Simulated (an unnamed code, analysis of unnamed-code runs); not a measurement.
## Where V_Cl (F centre) puts its levels in the gap of LiCl (Fm-3m)

Charge states of V_Cl (F centre) in LiCl (Fm-3m), set against the band edges. Model: a cell of 64 host atoms with 1 Cl taken out.

Calculated with the unnamed code; place-levels on LDA runs: charge-transition levels and formation energies with image-charge correction and potential alignment at the atomic sites.

### Step 1. Starting point

The cell holds 63 atoms: 32 Li and 31 Cl. Cell: a = 9.929 Å, b = 9.929 Å, c = 9.929 Å, α = 90.0°, β = 90.0°, γ = 90.0°. It derives from LiCl (space group Fm-3m). Nearest the centre at fractional (0.250, 0.500, 0.500): Li27 at 2.48 Å, Li56 at 2.48 Å, Li25 at 2.48 Å, Li19 at 2.48 Å, Li12 at 2.48 Å, Li28 at 2.48 Å, Cl31 at 3.51 Å, Cl21 at 3.51 Å.

Screening for the image-charge correction: ε∞ = 3.15, ε0 = 9.36, computed on the host (DFPT, PBEsol, on the LDA cell), and a cell off the functional's own equilibrium shifts the ionic part.

The cell's shortest repeat is 9.9 Å.

### Step 2. What was run first

A transition level is the Fermi level at which two charge states cost the same, so each charge needs its own total energy, at its own relaxed structure.

Each atom starts 0.05 Å or so off its site in a random direction: a symmetric start keeps its symmetry, and would miss off-centre moves and Jahn–Teller distortions. Forces are taken at the zone centre alone. The cell holds 1 electron fewer than the neutral one, with a uniform background that keeps it neutral on the whole.

The sampling was tested on the host first: at the k-points planned (1x1x1 Gamma-centred) its energy lies 0.011 eV an atom from the dense-mesh value, under the bound of 0.02 eV set for this test; that bounds the host's error, not the defect's.

One of the inputs; charge, spin and start change from state to state.

The input, qp1.relax_smeared/input.yaml:

```yaml
crystal:
  lattice:
    - [9.92897872, 0.0, 0.0]
    - [0.0, 9.92897872, 0.0]
    - [0.0, 0.0, 9.92897872]
  atoms:
    - { symbol: Li, position: [0.0, 0.0, 0.0] }
    - { symbol: Li, position: [0.0, 0.25, 0.25] }
[... 5 atom lines left out ...]
    - { symbol: Cl, position: [0.25, 0.25, 0.25] }
[... 3 atom lines left out ...]
    - { symbol: Li, position: [0.25, 0.25, 0.5] }
[... 1 atom line left out ...]
    - { symbol: Cl, position: [0.0, 0.25, 0.5] }
[... 1 atom line left out ...]
    - { symbol: Cl, position: [0.25, 0.25, 0.75] }
[... 2 atom lines left out ...]
    - { symbol: Li, position: [0.25, 0.5, 0.25] }
[... 1 atom line left out ...]
    - { symbol: Cl, position: [0.0, 0.5, 0.25] }
[... 2 atom lines left out ...]
    - { symbol: Cl, position: [0.25, 0.75, 0.25] }
    - { symbol: Li, position: [0.0, 0.5, 0.5] }
[... 1 atom line left out ...]
    - { symbol: Li, position: [0.25, 0.5, 0.75] }
    - { symbol: Li, position: [0.25, 0.75, 0.5] }
    - { symbol: Cl, position: [0.0, 0.5, 0.75] }
    - { symbol: Cl, position: [0.0, 0.75, 0.5] }
    - { symbol: Cl, position: [0.25, 0.75, 0.75] }
[... 1 atom line left out ...]
    - { symbol: Li, position: [0.5, 0.25, 0.25] }
[... 7 atom lines left out ...]
    - { symbol: Li, position: [0.5, 0.25, 0.75] }
[... 3 atom lines left out ...]
    - { symbol: Cl, position: [0.5, 0.25, 0.5] }
[... 6 atom lines left out ...]
    - { symbol: Cl, position: [0.5, 0.5, 0.25] }
[... 3 atom lines left out ...]
    - { symbol: Li, position: [0.5, 0.5, 0.5] }
[... 3 atom lines left out ...]
    - { symbol: Cl, position: [0.5, 0.5, 0.75] }
    - { symbol: Cl, position: [0.5, 0.75, 0.5] }
[... 1 atom line left out ...]
    - { symbol: Cl, position: [0.75, 0.75, 0.75] }
  host:
    repeats: [2, 2, 2]
    atoms:
      - { symbol: Li, position: [0.0, 0.0, 0.0] }
      - { symbol: Li, position: [0.0, 0.5, 0.5] }
      # ... 6 more atoms of the perfect host
total_charge: 1
basis:
  ecutwfc: 420
  xc_grid: 2
hamiltonian:
  xc: lda
kpoints:
  mp_grid: { grid: [1, 1, 1] }
scf:
  occupations: { method: fermi_dirac, width: 0.01 }
  max_iter: 60
output:
  forces: true
  charged_corrections:
    epsilon: 3.15
    static_epsilon: 9.36
    defect_position: [0.25, 0.5, 0.5]
relax:
  f_tol: 0.01
  max_steps: 80
  random_displacement: { amplitude: 0.05, seed: 7306 }
checkpoint:
  write: "../qp1.relax_smeared.run"
  compress: false
  write_wavefunctions: true
  write_every: 100000
```

Run with:

```bash
$ dft run input.yaml --threads 4 --pin off --max-ram 7536MiB --backend cpu --events-out ev --progress --plain --runs-dir out
```

The run of this state that the levels use, under LDA:

The input, qp1.point/input.yaml:

```yaml
crystal:
  checkpoint: "../qp1.relax_smeared.run"
  host: checkpoint
total_charge: 1
basis:
  ecutwfc: 420
  xc_grid: 2
hamiltonian:
  xc: lda
kpoints:
  mp_grid: { grid: [1, 1, 1] }
scf:
  occupations: { method: fermi_dirac, width: 0.01 }
  max_iter: 60
output:
  forces: true
  eigenvalues: true
  charged_corrections:
    epsilon: 3.15
    static_epsilon: 9.36
    defect_position: [0.25, 0.5, 0.5]
  eigenstates: { localisation: true }
  populations: true
  band_densities: [{ bands: [v1, v1] }, { bands: [c1, c1] }]
  write_density: true
  write_potential: true
  volumetric_format: npy
  elf: true
checkpoint:
  write: "../qp1.point.run"
  compress: false
  write_wavefunctions: false
  write_every: 100000
```

Relaxations under LDA at the zone centre alone; times on 4 threads of Arm Neoverse V1, shared host:

```tsv
charge	moment (μB)	occupations	outcome	steps	largest displacement against the far atoms (Å)	time
0	1	fermi-dirac	converged	4	0.02	36 s
+1	0	fermi-dirac	converged	4	0.21	18 s
−1	0	fermi-dirac	converged	5	0.30	22 s
```

Single points under LDA at the zone centre alone; times on 4 threads of Arm Neoverse V1, shared host:

```tsv
charge	moment (μB)	occupations	outcome	time
0	1	fermi-dirac	converged	29 s
+1	0	fermi-dirac	converged	9.4 s
−1	0	fermi-dirac	converged	9.2 s
```

Distances (Å) from the ideal centre to the nearest atoms after relaxation with LDA:

```tsv
charge	moment (μB)	1.	2.	3.	4.	5.	6.
−1	0	Li 2.17	Li 2.18	Li 2.18	Li 2.18	Li 2.19	Li 2.19
0	1	Li 2.47	Li 2.47	Li 2.47	Li 2.47	Li 2.47	Li 2.47
+1	0	Li 2.68	Li 2.69	Li 2.69	Li 2.69	Li 2.70	Li 2.70
```

### Step 3. place-levels, LDA

A charged cell interacts with its images and the background, and its potential has another zero than the host's. place-levels removes the first by a point-charge model, screened by the static dielectric constant since the ions have relaxed around the charge, and the second by comparing potentials at atoms far from the defect.

The host is a run of the defect-free crystal in the same cutoffs, grids and k-points, so that basis and sampling errors cancel in part in the differences. The host is run in a cell of 8 atoms on a matching mesh. Its band edges are searched through the zone by a band path, so the gap is smaller than, or equal to, that on the mesh. Chemical potentials are energies per atom of Cl (Cl2 molecule), run with the same functional and cutoff.

The input, levels.point.yaml:

```yaml
host:
  run: host.point.run
states: [q0_M1.point.run, qp1.point.run, qm1.point.run]
geometry_from:
  q0_M1.point.run: q0_M1.relax_smeared.run
  qp1.point.run: qp1.relax_smeared.run
  qm1.point.run: qm1.relax_smeared.run
chemical_potentials:
  Cl:
    energy: -1043.763907
    dataset: "<sha256 of the dataset>"
epsilon: 3.15
static_epsilon: 9.36
vertical:
  - { from: qp1.point.run, to: qp1.point_neutral.run }
  - { from: qm1.point.run, to: qm1.point_neutral.run }
```

Run with:

```bash
$ dft place-levels levels.point.yaml -- --threads 4 --pin off --max-ram 7536MiB
```

Numbers of over 12 decimals in the logs are rounded to 6 here.

The log of the run:

```text
[... repeated set-up lines and file paths are left out, and long positions are rounded to six places ...]
(+1/0) 4.349 eV above the valence edge, 2.120 eV under the conduction edge
(0/-1) 4.758 eV above the valence edge, 1.712 eV under the conduction edge
formation energy of charge +1: +0.491 eV with the Fermi level at the valence edge
formation energy of charge 0: +4.840 eV with the Fermi level at the valence edge
formation energy of charge -1: +9.598 eV with the Fermi level at the valence edge
vertical +1 to 0: no energy, since no alignment is typed
  the change from vertical[0].from (qp1.point.run) to vertical[0].to (qp1.point_neutral.run): by its potential at epsilon 3.15 it stands at 0.249 0.500 0.500, with an rms radius of about 2.2 Å (1.3 1.3 1.3 Å across the planes of the cell's vectors); [...]
vertical -1 to 0: no energy, since no alignment is typed
  the change from vertical[1].from (qm1.point.run) to vertical[1].to (qm1.point_neutral.run): by its potential at epsilon 3.15 it stands at 0.250 0.501 0.499, with an rms radius of about 1.8 Å (1.1 1.1 1.1 Å across the planes of the cell's vectors); [...]
  edges by lda, gap 6.470 eV; the host is sampled to repeats of 9.93 Å
  the defect's cells are sampled to repeats of 9.93 Å, like sampling
  charge +1: -38940.6889 eV with its correction of -0.027 eV, at epsilon 9.36, aligned at sites: -0.2472 eV, mean over 37 atomic sites at or beyond 4.96 Å from the defect at [0.2500, 0.5000, 0.5000], with +0.000000 for the charge's moments and without [...]
  charge 0: +0.000 eV for its dipole among its images, +0.000 omitted
  charge -1: -38926.7474 eV with its correction of +0.402 eV, at epsilon 9.36, aligned at sites: -0.1821 eV, mean over 37 atomic sites at or beyond 4.96 Å from the defect at [0.2500, 0.5000, 0.5000], with +0.000000 for the charge's moments and without [...]
  of states[1] (qp1.point.run): its only k-point is the zone centre, where a defect's energies can be off by tenths of an eV or more: see "From the zone centre to a mesh" in the quickstart
  of states[0] (q0_M1.point.run): its only k-point is the zone centre, where a defect's energies can be off by tenths of an eV or more: see "From the zone centre to a mesh" in the quickstart
  of states[2] (qm1.point.run): its only k-point is the zone centre, where a defect's energies can be off by tenths of an eV or more: see "From the zone centre to a mesh" in the quickstart
  of vertical[0].from (qp1.point.run): its only k-point is the zone centre, where a defect's energies can be off by tenths of an eV or more: see "From the zone centre to a mesh" in the quickstart
  of vertical[0].to (qp1.point_neutral.run): its only k-point is the zone centre, where a defect's energies can be off by tenths of an eV or more: see "From the zone centre to a mesh" in the quickstart
  of vertical[1].from (qm1.point.run): its only k-point is the zone centre, where a defect's energies can be off by tenths of an eV or more: see "From the zone centre to a mesh" in the quickstart
  of vertical[1].to (qm1.point_neutral.run): its only k-point is the zone centre, where a defect's energies can be off by tenths of an eV or more: see "From the zone centre to a mesh" in the quickstart
```

Run time: 0.37 s. Hardware: 4 threads of Arm Neoverse V1, shared host.

Levels between the charges placed, in eV above the valence top:

```tsv
	gap (eV)	(+1/0)	(0/−1)
LDA	6.47	4.35	4.76
```

Corrections by state:

```tsv
charge	moment (μB)	image terms and alignment (eV)	band filling (eV)	ε used	over the lowest of its charge, as the program ranks them, band filling apart (eV)
+1	0.0	-0.027	-	9.36	0.000
0	1.0	0.000	-	-	0.000
−1	0.0	0.402	-	9.36	0.000
```

The charged structures listed were also run neutral, and place-levels reads from each pair, by the potential or the spins, how wide the charge is by which they differ; that can be the carrier of either run.

```tsv
charge	rms radius (Å)	spread where it is widest against the cell (Å)	wide from (Å)	reading
+1	2.2	1.30	1.72	narrow
−1	1.8	1.07	1.72	narrow
```

The neutral runs of these pairs need not share the spin of the lowest neutral state, and very wide values only mean spread over the cell.

From the program's caveats on the states, each cut to its opening words:

- charge +1, 0 (1 μB), −1: its only k-point is the zone centre, where a defect's energies can be off by tenths of an eV or more

The host's formation energy from the elements is -2.037 eV per atom; it sets how far the chemical potentials can move.

Limit set by the element alone; other compounds of these elements are not counted. Chemical potentials from the elements' reference states: Cl 0.00 eV, Li -4.07 eV. Formation energy by charge state (Cl-rich; gap 6.47 eV):

```tsv
charge	at valence top (eV)	at conduction bottom (eV)	correction included (eV)
+1	0.49	6.96	-0.03
0	4.84	4.84	0.00
−1	9.60	3.13	0.40
```

(Fermi level (eV), lowest formation energy (eV)): (0.00, 0.49), (0.59, 1.08), (1.18, 1.67), (1.76, 2.25), (2.35, 2.84), (2.94, 3.43), (3.53, 4.02), (4.12, 4.61), (4.71, 4.84), (5.29, 4.30), (5.88, 3.72), (6.47, 3.13)

Limit set by the element alone; other compounds of these elements are not counted. Chemical potentials from the elements' reference states: Li 0.00 eV, Cl -4.07 eV. Formation energy by charge state (Li-rich; gap 6.47 eV):

```tsv
charge	at valence top (eV)	at conduction bottom (eV)	correction included (eV)
+1	-3.58	2.89	-0.03
0	0.77	0.77	0.00
−1	5.52	-0.95	0.40
```

```
Fermi level (eV)  lowest formation energy (eV)
            0.00                         -3.58
            0.59                         -2.99
            1.18                         -2.41
            1.76                         -1.82
            2.35                         -1.23
            2.94                         -0.64
            3.53                         -0.05
            4.12                          0.54
            4.71                          0.77
            5.29                          0.23
            5.88                         -0.36
            6.47                         -0.95
```

### Step 4. Results

- gap of the host: 6.47 eV (LDA)
- level (plus 1/0): 4.35 eV above the valence top
- level (0/minus 1): 4.76 eV above the valence top
- lowest of the charges placed, just above the valence top (0.02 eV): +1
- lowest of the charges placed, just below the conduction bottom (0.02 eV): −1
- lowest formation energy at mid-gap of the charges run, Cl-rich: 3.73 eV
- lowest formation energy at mid-gap of the charges run, Li-rich: -0.35 eV

**Reading.** Of the charges placed (−1, 0 and +1), the lowest changes at 4.35 eV (+1/0) and 4.76 eV (0/−1) above the valence top, in a gap of 6.47 eV. Charges above +1 and below −1 were not placed, so these runs say nothing of levels that involve them. States placed: +1 at 0 μB; 0 at 1 μB; −1 at 0 μB. Other spin states or structures, where not listed, weren't placed. Keep in mind: sampling at the zone centre alone can move energies of charged and open-shell states by tenths of an eV or more in cells of this size; LDA makes the gap too small and tends to spread out bound carriers; where a gas molecule sets a chemical potential or the host's formation energy, its binding is uncorrected.

[Logs are printed without paths, hosts, clocks, repeated set-up lines and the standing remarks that a program may print on its own settings, such as how far it seeks lower states.]

[Hosts, paths, dates, database ids (printed as entryN), source tags and the programs' standing remarks are cut or masked in the printed files.]

[Where a table of states has a column of steps, it counts the stored structures, which are thinned; the runs took as many ionic steps or more.]

[A defect's name tells the site on which it was built; relaxed atoms can leave that site.]

[For some hosts the program warned that the k-mesh of the response run may be too coarse for force constants and the static dielectric constant; such warnings are not shown here.]
